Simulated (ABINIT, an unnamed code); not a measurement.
# TePb (Fm-3m): elastic constants by linear response

Wanted: the second derivatives of the energy of TePb (Fm-3m) by strain, field and displacement.

Main program and level: ABINIT 10.8.3; DFT LDA, scalar-relativistic, plane waves, PseudoDojo norm-conserving pseudopotentials.

The experiments to compare with:

For PbTe, rocksalt (melt-grown single-crystal fragment, about 42 um across, 125 K), “Correlated local dipoles in PbTe” (2017, arxiv:1709.02863) gives, by single-crystal x-ray diffraction: lattice constant a (cubic lattice constant a at 125 K) 6.4397 ± 0.0001 Å.

For PbTe, rock salt (bulk crystal, 5 K), “Lattice Properties of PbX (X = S, Se, Te): Experimental Studies and ab initio Calculations Including Spin-Orbit Effects” (2008, arxiv:0808.3152) quotes earlier work: infrared mode (TO at Gamma) 18 cm⁻¹ [soft, strongly anharmonic mode near a ferroelectric instability].

Most raw output is cut from this account.

## 1. Set-up

The structure is cubic, space group Fm-3m (No. 225). The conventional cell has a = 6.462 Å, b = 6.462 Å, c = 6.462 Å, α = 90.00°, β = 90.00°, γ = 90.00°. Nearest to Te lie 6 Pb at 3.23 Å. Nearest to Pb lie 6 Te at 3.23 Å. Farther neighbours and most contacts between anions are not listed.

## 2. A probe with smearing

A first run with smearing and empty bands tells whether the crystal has a gap, which decides between fixed occupations and smearing later on.

File probe.abi:

```
# ground state
tolvrs 1.0d-08
prtden 1
prtwf 1

# basis, mesh and filling
ecut 42.0
ecutsm 3.0
ngkpt 6 6 6
nshiftk 1
shiftk 0.0 0.0 0.0
istwfk *1
occopt 7
tsmear 0.005
nband 23
nstep 100
diemac 9.0
prtebands 0
prtgsr 0

# cell and atoms
acell 3*1.0 Angstrom
rprim 
    -3.231 0.0 3.231
    0.0 3.231 3.231
    -3.231 3.231 0.0
ntypat 2
znucl 52 82
natom 2
typat 1 2
xred 
    0.5 0.5 0.5
    0.0 0.0 0.0
pp_dirpath "./pseudo"
pseudos "Te.upf, Pb.upf"
```

The run is started by

```console
OMP_NUM_THREADS=1 mpirun -n 8 abinit probe.abi > probe.log
```

Hardware: 8 MPI ranks of Arm Neoverse V2, shared host.

Read from the output:

```yaml
volume_per_atom: 33.73 Å³
pressure: -1.688 GPa
gap_on_the_k_mesh: 0.6555 eV
```

A gap of 0.66 eV opens on this mesh, so the crystal is taken as an insulator.

## 3. Relaxing the cell and atoms

The harmonic expansion needs vanishing forces, and a free crystal bears no stress, so cell and atoms are brought to rest. Stress is more sensitive to the basis than forces are: the last 3 Ha under the cutoff are smoothed with ecutsm.

File relax.abi:

```
# relaxation
ionmov 2
optcell 2
dilatmx 1.08
ntime 40
tolmxf 1.0d-05
tolvrs 1.0d-14
prtwf 0
prtden 0
chksymtnons 0

# basis, mesh and filling
ecut 42.0
ecutsm 3.0
ngkpt 6 6 6
nshiftk 1
shiftk 0.0 0.0 0.0
istwfk *1
occopt 1
nband 15
nstep 100
diemac 9.0
prtebands 0
prtgsr 0

# cell and atoms
acell 3*1.0 Angstrom
rprim 
    -3.231 0.0 3.231
    0.0 3.231 3.231
    -3.231 3.231 0.0
ntypat 2
znucl 52 82
natom 2
typat 1 2
xred 
    0.5 0.5 0.5
    0.0 0.0 0.0
pp_dirpath "./pseudo"
pseudos "Te.upf, Pb.upf"
```

The run is started by

```console
OMP_NUM_THREADS=1 mpirun -n 8 abinit relax.abi > relax.log
```

The steps of the relaxation:

```tsv
step	energy less that of the first step (eV)	largest force (eV/Å)	volume (Å³)
1	0.0000	0.0000	67.46
2	-0.0034	0.0000	67.11
3	-0.0135	0.0000	64.86
4	-0.0135	0.0000	64.99
5	-0.0135	0.0000	64.98
```

```tsv
conventional cell, symmetrised	before	after	change
a (Å)	6.462	6.382	-1.2 %
b (Å)	6.462	6.382	-1.2 %
c (Å)	6.462	6.382	-1.2 %
volume (Å³/atom)	33.73	32.49	-3.7 %
```

The relaxed structure:

```cif
data_structure
_symmetry_space_group_name_H-M 'P 1'
_symmetry_Int_Tables_number 1
_cell_length_a 4.5127
_cell_length_b 4.5127
_cell_length_c 4.5127
_cell_angle_alpha 60.000
_cell_angle_beta 60.000
_cell_angle_gamma 60.000
_cell_volume 64.98
loop_
_atom_site_label
_atom_site_type_symbol
_atom_site_fract_x
_atom_site_fract_y
_atom_site_fract_z
_atom_site_occupancy
Te1 Te 0.50000 0.50000 0.50000 1
Pb2 Pb 0.00000 0.00000 0.00000 1
```

Numbers from this step:

```
volume per atom : 32.49 Å³
pressure        : -1.20e-5 GPa
```

The volume changes by -3.7 % in this run and stands -3.7 % from the first cell.

## 4. Self-consistent run for the response

The response is built on these wavefunctions, so the potential is converged far more tightly than an energy would need. ecutsm smooths the kinetic energy at the cutoff, which the strain response needs since the basis changes with the cell.

File gs.abi:

```
# ground state
tolvrs 1.0d-16
prtden 1
prtwf 1

# basis, mesh and filling
ecut 42.0
ecutsm 3.0
ngkpt 6 6 6
nshiftk 1
shiftk 0.0 0.0 0.0
istwfk *1
occopt 1
nband 15
nstep 100
diemac 9.0
prtebands 0
prtgsr 0

# cell and atoms
acell 3*1.0 Angstrom
rprim 
    -3.190964088 0.0 3.190964088
    0.0 3.190964088 3.190964088
    -3.190964088 3.190964088 0.0
ntypat 2
znucl 52 82
natom 2
typat 1 2
xred 
    0.5 0.5 0.5
    0.0 0.0 0.0
pp_dirpath "./pseudo"
pseudos "Te.upf, Pb.upf"
```

The run is started by

```console
OMP_NUM_THREADS=1 mpirun -n 8 abinit gs.abi > gs.log
```

Numbers from this step:

```
pressure : -8.18e-6 GPa
```

The cell stands at -8.2e-6 GPa, close enough for phonons.

## 5. Empty bands

Empty bands on the ground state's density check that the gap assumed so far is there in this cell.

File gap.abi:

```
# empty bands on the ground state's density
iscf -2
getden_filepath "gso_DEN"
tolwfr 1.0d-12
nbdbuf 2
prtwf 0

# basis, mesh and filling
ecut 42.0
ecutsm 3.0
ngkpt 6 6 6
nshiftk 1
shiftk 0.0 0.0 0.0
istwfk *1
occopt 1
nband 19
nstep 100
diemac 9.0
prtebands 0
prtgsr 0

# cell and atoms
acell 3*1.0 Angstrom
rprim 
    -3.190964088 0.0 3.190964088
    0.0 3.190964088 3.190964088
    -3.190964088 3.190964088 0.0
ntypat 2
znucl 52 82
natom 2
typat 1 2
xred 
    0.5 0.5 0.5
    0.0 0.0 0.0
pp_dirpath "./pseudo"
pseudos "Te.upf, Pb.upf"
```

The run is started by

```console
OMP_NUM_THREADS=1 mpirun -n 8 abinit gap.abi > gap.log
```

This step gave:

```yaml
gap_on_the_k_mesh: 0.5769 eV
```

In this cell the gap on the mesh is 0.58 eV, direct, so fixed occupations hold.

## 6. Zone-centre response

The derivative of the wavefunctions by k comes first, since the response to a field is built on it; then the field and the displacements that symmetry doesn't supply are solved at q = 0. Strain perturbations add the elastic tensor; with an inversion centre the piezoelectric one vanishes.

It reads the wavefunctions written in step 4.

File dfpt_gamma.abi:

```
ndtset 2

# common to the responses
getwfk_filepath "gso_WFK"
kptopt 2
nqpt 1
qpt 0.0 0.0 0.0
asr 0
chneut 0

# d/dk
rfelfd1 2
rfdir1 1 1 1
iscf1 -3
tolwfr1 1.0d-20

# displacements, field, strain
rfphon2 1
rfatpol2 1 2
rfdir2 1 1 1
rfelfd2 3
getddk2 1
rfstrs2 3
tolvrs2 1.0d-10
prtwf2 0

# basis, mesh and filling
ecut 42.0
ecutsm 3.0
ngkpt 6 6 6
nshiftk 1
shiftk 0.0 0.0 0.0
istwfk *1
occopt 1
nband 15
nstep 100
diemac 9.0
prtebands 0
prtgsr 0

# cell and atoms
acell 3*1.0 Angstrom
rprim 
    -3.190964088 0.0 3.190964088
    0.0 3.190964088 3.190964088
    -3.190964088 3.190964088 0.0
ntypat 2
znucl 52 82
natom 2
typat 1 2
xred 
    0.5 0.5 0.5
    0.0 0.0 0.0
pp_dirpath "./pseudo"
pseudos "Te.upf, Pb.upf"
```

The run is started by

```console
OMP_NUM_THREADS=1 mpirun -n 8 abinit dfpt_gamma.abi > dfpt_gamma.log
```

Numbers from this step:

```yaml
miss_of_the_charge_sum_rule: 0.04524 e
largest_acoustic_frequency_at_the_zone_centre_before_the_sum_rule: 0.36 cm⁻¹
highest_optical_zone_centre_mode_no_lo_to_term: 36.2 cm⁻¹
lowest_optical_zone_centre_mode: 36.2 cm⁻¹
mean_high_frequency_dielectric_constant: 36.33
largest_born_charge_in_size_third_of_the_trace: 5.673 e
```

Born charge (rows field, columns displacement), before the sum rule (e), principal values of the symmetric part by kind of site:

```tsv
atom	atoms with these values	low	middle	high	mean
Te1	1	-5.67	-5.67	-5.67	-5.67
Pb2	1	5.63	5.63	5.63	5.63
```

In full for Te1:

```
-5.67  0.00  0.00
 0.00 -5.67  0.00
 0.00  0.00 -5.67
```

High-frequency dielectric tensor:

```
36.33  0.00  0.00
 0.00 36.33  0.00
 0.00  0.00 36.33
```

The acoustic modes at Γ come out as far as 0.4 cm⁻¹ from zero, where they should vanish, a small numerical error; the Born charges miss their sum rule by 0.045 e, which is fair.

## 7. Modes with the sum rule

anaddb reads the merged derivatives, imposes the acoustic sum rule and charge neutrality, and adds the LO-TO term along chosen directions. Relaxed-ion constants follow from the clamped ones, the internal strain and the force constants.

File anaddb.abi:

```
ddb_filepath "gamma_DDB"
output_file "anaddb.abo"
outdata_prefix "anaddb"
asr 1
chneut 1
enunit 2
eivec 1
nph1l 1
qph1l 0.0 0.0 0.0 1.0
dieflag 3
nph2l 3
qph2l 
    1.0 0.0 0.0 0.0
    0.0 0.0 1.0 0.0
    1.0 1.0 1.0 0.0
elaflag 3
instrflag 1
```

File mrgddb.in:

```
gamma_DDB
merged
2
dfpt_gammao_DS2_DDB
gso_DDB
```

The run is started by

```console
mrgddb < mrgddb.in > mrgddb.log
OMP_NUM_THREADS=1 anaddb anaddb.abi > anaddb.log
```

Hardware: 1 thread.

Read from the output:

```
mean static dielectric constant      : 269.9
highest mode moved by the LO-TO term : 98.67 cm⁻¹
```

No LO-TO term; unit eigenvectors of the mass-weighted matrix, from anaddb's displacements. The modes at Γ (shares of kinetic energy by element, %):

```tsv
mode	frequency (cm⁻¹)	symmetry	Te %	Pb %
1	0.0	acoustic	38	62
2	0.0	acoustic	38	62
3	0.0	acoustic	38	62
4	36.2	T1u	62	38
5	36.2	T1u	62	38
6	36.2	T1u	62	38
```

Displacements in mode 4 (36.2 cm⁻¹), the largest set to 1:
```
Te1  0.00  0.00  1.00
Pb2  0.00  0.00 -0.62
```

Trace of the oscillator strength, degenerate modes summed. Infrared lines, with heights relative to the strongest:

```tsv
position (cm⁻¹)	lines merged	IR intensity, relative
36	3	100
```

Static dielectric tensor (ions relaxed, fixed cell):

```
269.9   0.0   0.0
  0.0 269.9   0.0
  0.0   0.0 269.9
```

C, clamped ions (GPa):

```
136.9   5.3   5.3   0.0   0.0   0.0
  5.3 136.9   5.3   0.0   0.0   0.0
  5.3   5.3 136.9   0.0   0.0   0.0
  0.0   0.0   0.0  15.7   0.0   0.0
  0.0   0.0   0.0   0.0  15.7   0.0
  0.0   0.0   0.0   0.0   0.0  15.7
```

C, relaxed ions (GPa):

```
136.9   5.3   5.3   0.0   0.0   0.0
  5.3 136.9   5.3   0.0   0.0   0.0
  5.3   5.3 136.9   0.0   0.0   0.0
  0.0   0.0   0.0  15.7   0.0   0.0
  0.0   0.0   0.0   0.0  15.7   0.0
  0.0   0.0   0.0   0.0   0.0  15.7
```

The rule moves no optical mode by more than 0.1 cm⁻¹.

## 8. Finite strains in the unnamed code

Finite strains of the cell give the same constants by another road.

This step: DFT LDA, scalar-relativistic, plane waves, norm-conserving pseudopotentials of its library (PseudoDojo's, some remade) (unnamed code).

File input.yaml:

```yaml
crystal:
  lattice:
    - [-3.190964088, 0.0, 3.190964088]
    - [0.0, 3.190964088, 3.190964088]
    - [-3.190964088, 3.190964088, 0.0]
  atoms:
    - { symbol: Te, position: [0.5, 0.5, 0.5] }
    - { symbol: Pb, position: [0.0, 0.0, 0.0] }
kpoints:
  mp_grid: { grid: [6, 6, 6] }
hamiltonian:
  xc: lda
  pseudopotentials: { kind: nc, accuracy: standard }
scf:
  occupations: { method: fixed }
output:
  forces: true
  stress: true
  eigenvalues: true
basis:
  ecutwfc: 1142.878
elastic:
  mode: relaxed_ion
```

The run is started by

```console
dft run input.yaml --threads 8 --pin off --max-ram 16384MiB --backend cpu --events-out ev --progress --plain --runs-dir out
```

It took 7.6 s on 8 threads; peak memory 0.66 GiB.

Numbers from this step:

```yaml
pressure: -0.05168 GPa
gap_on_the_k_mesh: 0.5813 eV
```

The Voigt bulk modulus by finite strains is 48.90 GPa.

## 9. The two compared

The two runs side by side. Further quantities:

```tsv
quantity	ABINIT	unnamed code
C11 (GPa)	136.9	136.3
C12 (GPa)	5.31	5.19
C13 (GPa)	5.31	5.19
C22 (GPa)	136.9	136.3
C23 (GPa)	5.31	5.19
C33 (GPa)	136.9	136.3
C44 (GPa)	15.7	15.7
C55 (GPa)	15.7	15.7
C66 (GPa)	15.7	15.7
```

## 10. Outcome

* space group after relaxation: Fm-3m
* volume per atom: 32.5 Å³
* highest optical zone-centre mode (no LO-TO term): 36.2 cm⁻¹
* highest mode moved by the LO-TO term: 98.7 cm⁻¹
* mean high-frequency dielectric constant: 36.3
* largest Born charge in size (third of the trace): 5.67 e
* mean static dielectric constant: 269.9
* C11, C33, C44, C12 (relaxed ions): 136.9, 136.9, 15.7, 5.31 GPa
* imaginary optical modes at the zone centre (no q mesh in this session): none

TePb (Fm-3m) has a bulk modulus of 49.17 GPa (Voigt mean, relaxed ions). With an inversion centre the piezoelectric tensor vanishes by symmetry. At the LDA level the optical modes of TePb (Fm-3m) at the zone centre (no LO-TO term) lie at 36 cm⁻¹. Along the directions run, the highest mode that the macroscopic field moves lies at 99 cm⁻¹. Lattice motion raises the mean dielectric constant from 36.33 to 269.9. Clamped and relaxed constants agree within 0.5 GPa. Strain response and finite strains agree within 0.4 % of the largest constant. The Born charge of Te is -5.673 e against a formal charge of -2: displacements drive charge along the bonds, a mark of mixed ionic and covalent bonding and of large LO-TO splittings. The Lyddane-Sachs-Teller relation holds: (ωLO/ωTO)² is 7.43 and ε₀/ε∞ is 7.43. These are harmonic frequencies at zero temperature: anharmonic shifts and linewidths and thermal expansion are left out. Spin-orbit coupling is left out, which can matter for the heavy elements here.

Calculation against experiment:

| quantity | measured | LDA PseudoDojo norm-conserving, ABINIT |
| --- | --- | --- |
| lattice constant a (Å) | 6.4397 | 6.382 (-0.9 %) |
| infrared mode, TO at Gamma (cm⁻¹) | 18 | 36 (+101.1 %) |

Measured values from arxiv:1709.02863 (2017) and arxiv:0808.3152 (2008).

How well it matches: The lattice constant a is off by -0.9 %: fair agreement. The infrared mode is off by +101.1 %: a clear miss. The grades are ours: good and fair within 0.7 and 1.5 % for the lattice constant a and 3 and 7 % for the infrared mode. Zero-point motion and thermal expansion (measured at up to 125 K) are not in the computed lattice constants and infrared mode.

[Host names and launcher messages were left out of these logs when they were recorded.]

[Logs are printed without paths, hosts, clocks, repeated set-up lines and the standing remarks that a program may print on its own settings, such as how far it seeks lower states.]

[Hosts, paths, dates, database ids (printed as entryN), source tags and the programs' standing remarks are cut or masked in the printed files.]
